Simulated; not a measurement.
# Ge_O in ZnO (P6_3mc), charge −2, part 2 of 2

Aim: the structure, spin and electronic states of Ge_O in ZnO (P6_3mc) with charge −2. The model is a cell of 72 host atoms with 1 O taken out and 1 Ge put in.

Plane-wave PAW DFT, r2SCAN and PBEsol; relaxation and single points of a defect supercell at fixed charge in a uniform background.

So far: The structure; Relaxation, r2SCAN.

## (3) Single point

Level of this step: plane-wave PAW DFT, r2SCAN; single point of a charged defect supercell on the structure relaxed with r2SCAN; PAW set soft_1.

Defect states can disperse in a cell of this size, so the energy is taken again at a 2×2×2 shifted mesh, on the relaxed structure. This run also reports how far each state near the gap is spread.

The sampling is now a 2×2×2 shifted mesh.

File qm2.point/input.yaml:

```yaml
crystal:
  checkpoint: "../qm2.relax.run"
  host: checkpoint
total_charge: -2
basis:
  ecutwfc: 500
  xc_grid: 2
hamiltonian:
  xc: r2scan
  pseudopotentials: { kind: paw, paw: { folder: soft_1 } }
kpoints:
  mp_grid: { grid: [2, 2, 2], shift: [0.5, 0.5, 0.5] }
scf:
  occupations: { method: fermi_dirac, width: 0.01 }
  max_iter: 100
output:
  forces: true
  eigenvalues: true
  charged_corrections:
    epsilon: [5.3, 5.3, 5.34]
    static_epsilon: [10.07, 10.07, 10.93]
    defect_position: [0.555556, 0.444444, 0.439946]
  eigenstates: { localisation: true }
  populations: true
checkpoint:
  read: "../qm2.relax.run"
  write: "../qm2.point.run"
  compress: false
  write_wavefunctions: false
  write_every: 100000
```

Started as:

```
> dft run input.yaml --threads 4 --pin off --max-ram 15073MiB --backend cpu --events-out ev --progress --plain --runs-dir out
```

Numbers of over 12 decimals in the logs are rounded to 6 here.

The log of the run:

```text
[...]
crystal.checkpoint: the structure is that of <dir>, a `relax` run, at its step 7: its result, under r2scan at a charge of -2 e; 72 atoms read, 0 with a starting moment; crystal.structure_sha256 for this input is
[...]
Crystal: 72 atoms, lattice volume = 850.248 Å³
Basis set: ecut = 500 eV, 21561 PW (Γ), exchange–correlation on 144×144×160 points (8 copies of the dense FFT grid, shifted against one another)
Bands: 401, of which v1, the nominal top of the filled ones, is band 329 counted from 1 (328 counted from 0)
Symmetry: 1 space group operations
[...]
k-points: 4 of 8 (time reversal used)
[...]
Stability of the state it starts from, as read at its close in the unpolarized treatment: not read negative (Ritz values of 1 − χ₀K, real part plus size of imaginary part, from 1.1 to 1.6, by its mixing steps under no symmetry)
[...]
SCF iter   9: F=-143929.135377 eV  HF=-143929.135378 eV  |F-HF|=5.58e-8  |Δ(HF+E_count)|=   1.51e-8  Δρ=2.67e-6  dr2=3.53e-8  dr2_τ=1.58e-9  ethr=1.52e-11  ⟨swp⟩=5.0  Hψ=5797  notcnv=0
SCF 1 converged in 9 iterations: F = -143929.135377 eV  dr2 = 3.53e-8
[...]
SCF converged after 9 iterations
Free energy (F): -143929.135377 eV
[...]
Internal energy: -143929.135377 eV  (E = F + TS)
E sigma→0 (E₀):  -143929.135377 eV
Fermi energy:    9.236450 eV
[...]
--- Forces (eV/Å), atoms counted from 1 ---
  atom   1  Zn    -0.00838244     0.00792057    -0.00314417
  atom   2  Zn     0.00464898    -0.00607586    -0.00845838
  atom   3  O     -0.05709691    -0.10711920    -0.00165033
  [... 23 atoms left out ...]
  atom  27  O     -0.02610672     0.05130312    -0.00171547
  [... 2 atoms left out ...]
  atom  30  Zn    -0.06042774    -0.04237844    -0.03901926
  [... 2 atoms left out ...]
  atom  33  Zn    -0.03650938    -0.01822110    -0.07491033
  [... 1 atom left out ...]
  atom  35  Ge     0.12266905    -0.04107655     0.03908969
  [... 1 atom left out ...]
  atom  37  Zn     0.02452665     0.00412868     0.03540004
  atom  38  Zn    -0.09248021     0.06783136     0.09754388
  [... 20 atoms left out ...]
  atom  59  O     -0.04356548    -0.01204531    -0.01833272
  [... 2 atoms left out ...]
  atom  62  Zn    -0.05827078     0.06145501    -0.00696425
  [... 4 atoms left out ...]
  atom  67  O      0.06948986     0.11969490    -0.00569683
  [... 5 atoms left out ...]
  max |Σ_I F_I| component: 1.72e-3 eV/Å
[...]
F Makov-Payne    = n/a  (the rows are of the electrons' constant alone; dft place-levels tells what screens the charge)
[...]
--- Band table (eV) ---
[...]
[... further k-points left out ...]
--- Löwdin populations: 72 sites ---
  site symbol       q [e]
     0     Zn     10.5331
     1     Zn     10.5270
     2      O      7.3277
  [... 23 atoms left out ...]
    26      O      7.3249
  [... 2 atoms left out ...]
    29     Zn     10.6261
  [... 2 atoms left out ...]
    32     Zn     10.6053
  [... 1 atom left out ...]
    34     Ge     16.0307
  [... 1 atom left out ...]
    36     Zn     10.5434
    37     Zn     10.6244
  [... 20 atoms left out ...]
    58      O      7.3251
  [... 2 atoms left out ...]
    61     Zn     10.6252
  [... 4 atoms left out ...]
    66      O      7.3278
  [... 5 atoms left out ...]
  spilling = 0.009284 (of n_electrons = 658.000000)
```

Elapsed: 2.9 min, on 4 threads of Arm Neoverse V2, shared host; peak memory 7.6 GiB.

Reading the cycles: dr2 is the Hartree energy of the density residual (eV), the measure of convergence; HF is the Harris–Foulkes estimate of the energy, which meets the free energy F at convergence.

Under r2SCAN at a 2×2×2 shifted mesh the largest force component on this structure is 0.12 eV/Å, so it isn't at rest in these settings.

From eigenstates.tsv, first k-point; energies on the run's zero. The participation number counts the atoms that a state is spread over, of 72; bands count from 0.

```tsv
spin	band	energy (eV)	occupation	participation	largest share on	share
both	323	6.688	2.00	49.9	O44	0.05
both	324	6.787	2.00	56.4	O67	0.03
both	325	6.844	2.00	56.8	O51	0.03
both	326	8.552	2.00	8.3	Ge35	0.28
both	327	8.688	2.00	8.3	Ge35	0.29
both	328	8.835	2.00	7.5	Ge35	0.30
both	329	9.976	0.00	62.6	Ge35	0.05
both	330	10.736	0.00	58.1	Zn50	0.03
both	331	10.864	0.00	56.0	O39	0.03
both	332	11.073	0.00	67.1	Ge35	0.03
both	333	11.585	0.00	58.3	O52	0.03
```

Under r2SCAN at the first k-point of a 2×2×2 shifted mesh, the highest filled state is spread over 7 of 72 atoms, and the lowest empty one, 1.14 eV above it, is spread over 63 of 72 atoms.

Löwdin populations of the atoms near the centre, and their excess over far atoms of the same element, which can also hold differences between inequivalent host sites (the log counts sites from 0):

```tsv
atom	distance from the centre (Å)	electrons	excess
Ge35	0.10	16.031	-
Zn62	2.20	10.625	0.099
Zn30	2.21	10.626	0.100
Zn38	2.25	10.624	0.098
Zn33	2.36	10.605	0.079
Zn37	2.95	10.543	0.017
O67	3.31	7.328	-0.003
O3	3.32	7.328	-0.003
```

## (4) Single point, PBEsol

PBEsol on the same structure is run to see how far the result rests on the functional, though not on the errors that semilocal functionals share; the sampling changes too, to one point at (¼, ¼, ¼), so differences hold both changes.

The sampling is now one point at (¼, ¼, ¼).

File qm2.pbesol/input.yaml:

```yaml
crystal:
  checkpoint: "../qm2.relax.run"
  host: checkpoint
total_charge: -2
basis:
  ecutwfc: 420
  xc_grid: 2
hamiltonian:
  xc: pbesol
  pseudopotentials: { kind: paw, paw: { folder: soft_1 }, xc_functional: pbe }
kpoints:
  mp_grid: { grid: [1, 1, 1], shift: [0.25, 0.25, 0.25] }
scf:
  occupations: { method: fermi_dirac, width: 0.01 }
  max_iter: 100
output:
  forces: true
  eigenvalues: true
  charged_corrections:
    epsilon: [5.3, 5.3, 5.34]
    static_epsilon: [10.07, 10.07, 10.93]
    defect_position: [0.555556, 0.444444, 0.439946]
checkpoint:
  write: "../qm2.pbesol.run"
  compress: false
  write_wavefunctions: false
  write_every: 100000
```

The log of the run:

```text
[...]
Crystal: 72 atoms, lattice volume = 850.248 Å³
Basis set: ecut = 420 eV, 16571 PW (Γ), exchange–correlation on 144×144×144 points (8 copies of the dense FFT grid, shifted against one another)
Bands: 401, of which v1, the nominal top of the filled ones, is band 329 counted from 1 (328 counted from 0)
Symmetry: 1 space group operations
[...]
k-points: 1
[...]
SCF iter   1: F=—  HF=-142009.389144 eV  |F-HF|=—  |Δ(HF+E_count)|=         —  Δρ=9.89e-2  dr2=8.08e1  ethr=3.10e-3  ⟨swp⟩=6.0  Hψ=1726  notcnv=0  defer=12
[...]
SCF iter   6: F=—  HF=-141987.909724 eV  |F-HF|=—  |Δ(HF+E_count)|=   1.75e-2  Δρ=1.67e-3  dr2=2.13e-2  ethr=1.75e-5  ⟨swp⟩=3.0  Hψ=676  notcnv=0  defer=46
[...]
Fermi energy:    9.292126 eV
[...]
--- Forces (eV/Å), atoms counted from 1 ---
  atom   1  Zn    -0.02162882    -0.02033215    -0.02575957
  atom   2  Zn    -0.01153285    -0.00404469    -0.00529984
  atom   3  O      0.04988812     0.12401748    -0.02081618
  [... 23 atoms left out ...]
  atom  27  O     -0.03911957     0.09456985    -0.02057740
  [... 2 atoms left out ...]
  atom  30  Zn     0.01636941    -0.13410743     0.08950843
  [... 2 atoms left out ...]
  atom  33  Zn     0.01346796     0.01254972    -0.12531546
  [... 1 atom left out ...]
  atom  35  Ge    -0.03653413     0.00850484    -0.08927197
  [... 1 atom left out ...]
  atom  37  Zn    -0.00626514    -0.00437659     0.02199535
  atom  38  Zn    -0.11533835     0.05883641     0.06097103
  [... 20 atoms left out ...]
  atom  59  O     -0.10189793    -0.01271486    -0.01421131
  [... 2 atoms left out ...]
  atom  62  Zn     0.15357097     0.05448941     0.07322698
  [... 4 atoms left out ...]
  atom  67  O     -0.08334112    -0.10604177    -0.01733802
  [... 5 atoms left out ...]
  max |Σ_I F_I| component: 6.34e-5 eV/Å
[...]
--- Band table (eV) ---
[...]
[key lines of the parts left out:]
SCF converged after 14 iterations
Free energy (F): -141987.902441 eV
```

It took 37 s on 4 threads; peak memory 2 GiB.

Under PBEsol at one point at (¼, ¼, ¼) the largest force component on this structure is 0.15 eV/Å, so it isn't at rest in these settings. Filled and empty levels lie 0.86 eV apart, against 1.08 eV under r2SCAN at the same k-points.

From the caveats of place-levels on the r2SCAN run of this state at a 2×2×2 shifted mesh, each cut to its opening words:

- charge −2: it parts from the run at its places by a charge that spreads by about 1.6 Å along one vector (1.5 Å or more is wide), by its potential at epsilon [5.3, 5.3, [...]
- charge −2: a band-filling correction moves a carrier to the host's band edge, which changes its energy by -1.610 eV
- charge −2: its displacements don't fall off away from the defect: farther atoms stand 0.056 Å off the host's places

## (5) Results

| Quantity | Value |
| --- | --- |
| charge | −2 |
| total moment | none, the run has no spin polarisation |
| energy gained in the first finished relaxation of this state as set up | 5.09 eV, from the randomly displaced start |
| largest displacement from the ideal sites (r2SCAN) | 0.38 Å |
| neighbours of Ge35 (r2SCAN) | Zn 2.25, Zn 2.25, Zn 2.26, Zn 2.27, Zn 3.05, O 3.31, O 3.32, O 3.32, O 3.33, O 3.35, O 3.36 Å |
| move of Ge35 off its site | 0.10 Å |
| highest filled state at the first k-point | spread over 7 of 72 atoms |
| lowest empty state at the first k-point | 1.14 eV above it, spread over 63 of 72 atoms |

**Reading.** At charge −2 the cell relaxes by 5.09 eV from its start (a figure that depends in part on that start) in its first finished relaxation; after the last one (r2SCAN) atoms stand up to 0.38 Å from the ideal sites; at the first k-point the highest filled state is spread over 7 of 72 atoms and the lowest empty one lies 1.14 eV above it. place-levels (r2SCAN) holds charge −2 at 0 μB, and puts (−1/−2) at 1.34 eV (with band filling) (no change of the lowest state) above the valence top, with a gap of 1.23 eV. The energy fell by 5.093 eV from the randomly displaced start; against the sites as typed, Zn33 ends farthest off, by 0.38 Å. Under r2SCAN at a 2×2×2 shifted mesh the largest force component on this structure is 0.12 eV/Å, so it isn't at rest in these settings. Against a neutral run at the same places, place-levels reads the difference in charge as wide (1.57 Å where it is widest against the cell, wide from 1.46 Å); the carrier so read can be that of either run. Under r2SCAN at a 2×2×2 shifted mesh, the place-levels run that reads this state adds a band-filling term of -1.61 eV, which it does where it finds carriers beyond a band edge of the host. What this leaves open: r2SCAN makes the gap too small and tends to spread out bound carriers; force components of up to 0.12 eV/Å remain in a run at the final settings.

[Logs are printed without paths, hosts, clocks, repeated set-up lines and the standing remarks that a program may print on its own settings, such as how far it seeks lower states.]

[Hosts, paths, dates, database ids (printed as entryN), source tags and the programs' standing remarks are cut or masked in the printed files.]

[A defect's name tells the site on which it was built; relaxed atoms can leave that site.]

[For some hosts the program warned that the k-mesh of the response run may be too coarse for force constants and the static dielectric constant; such warnings are not shown here.]
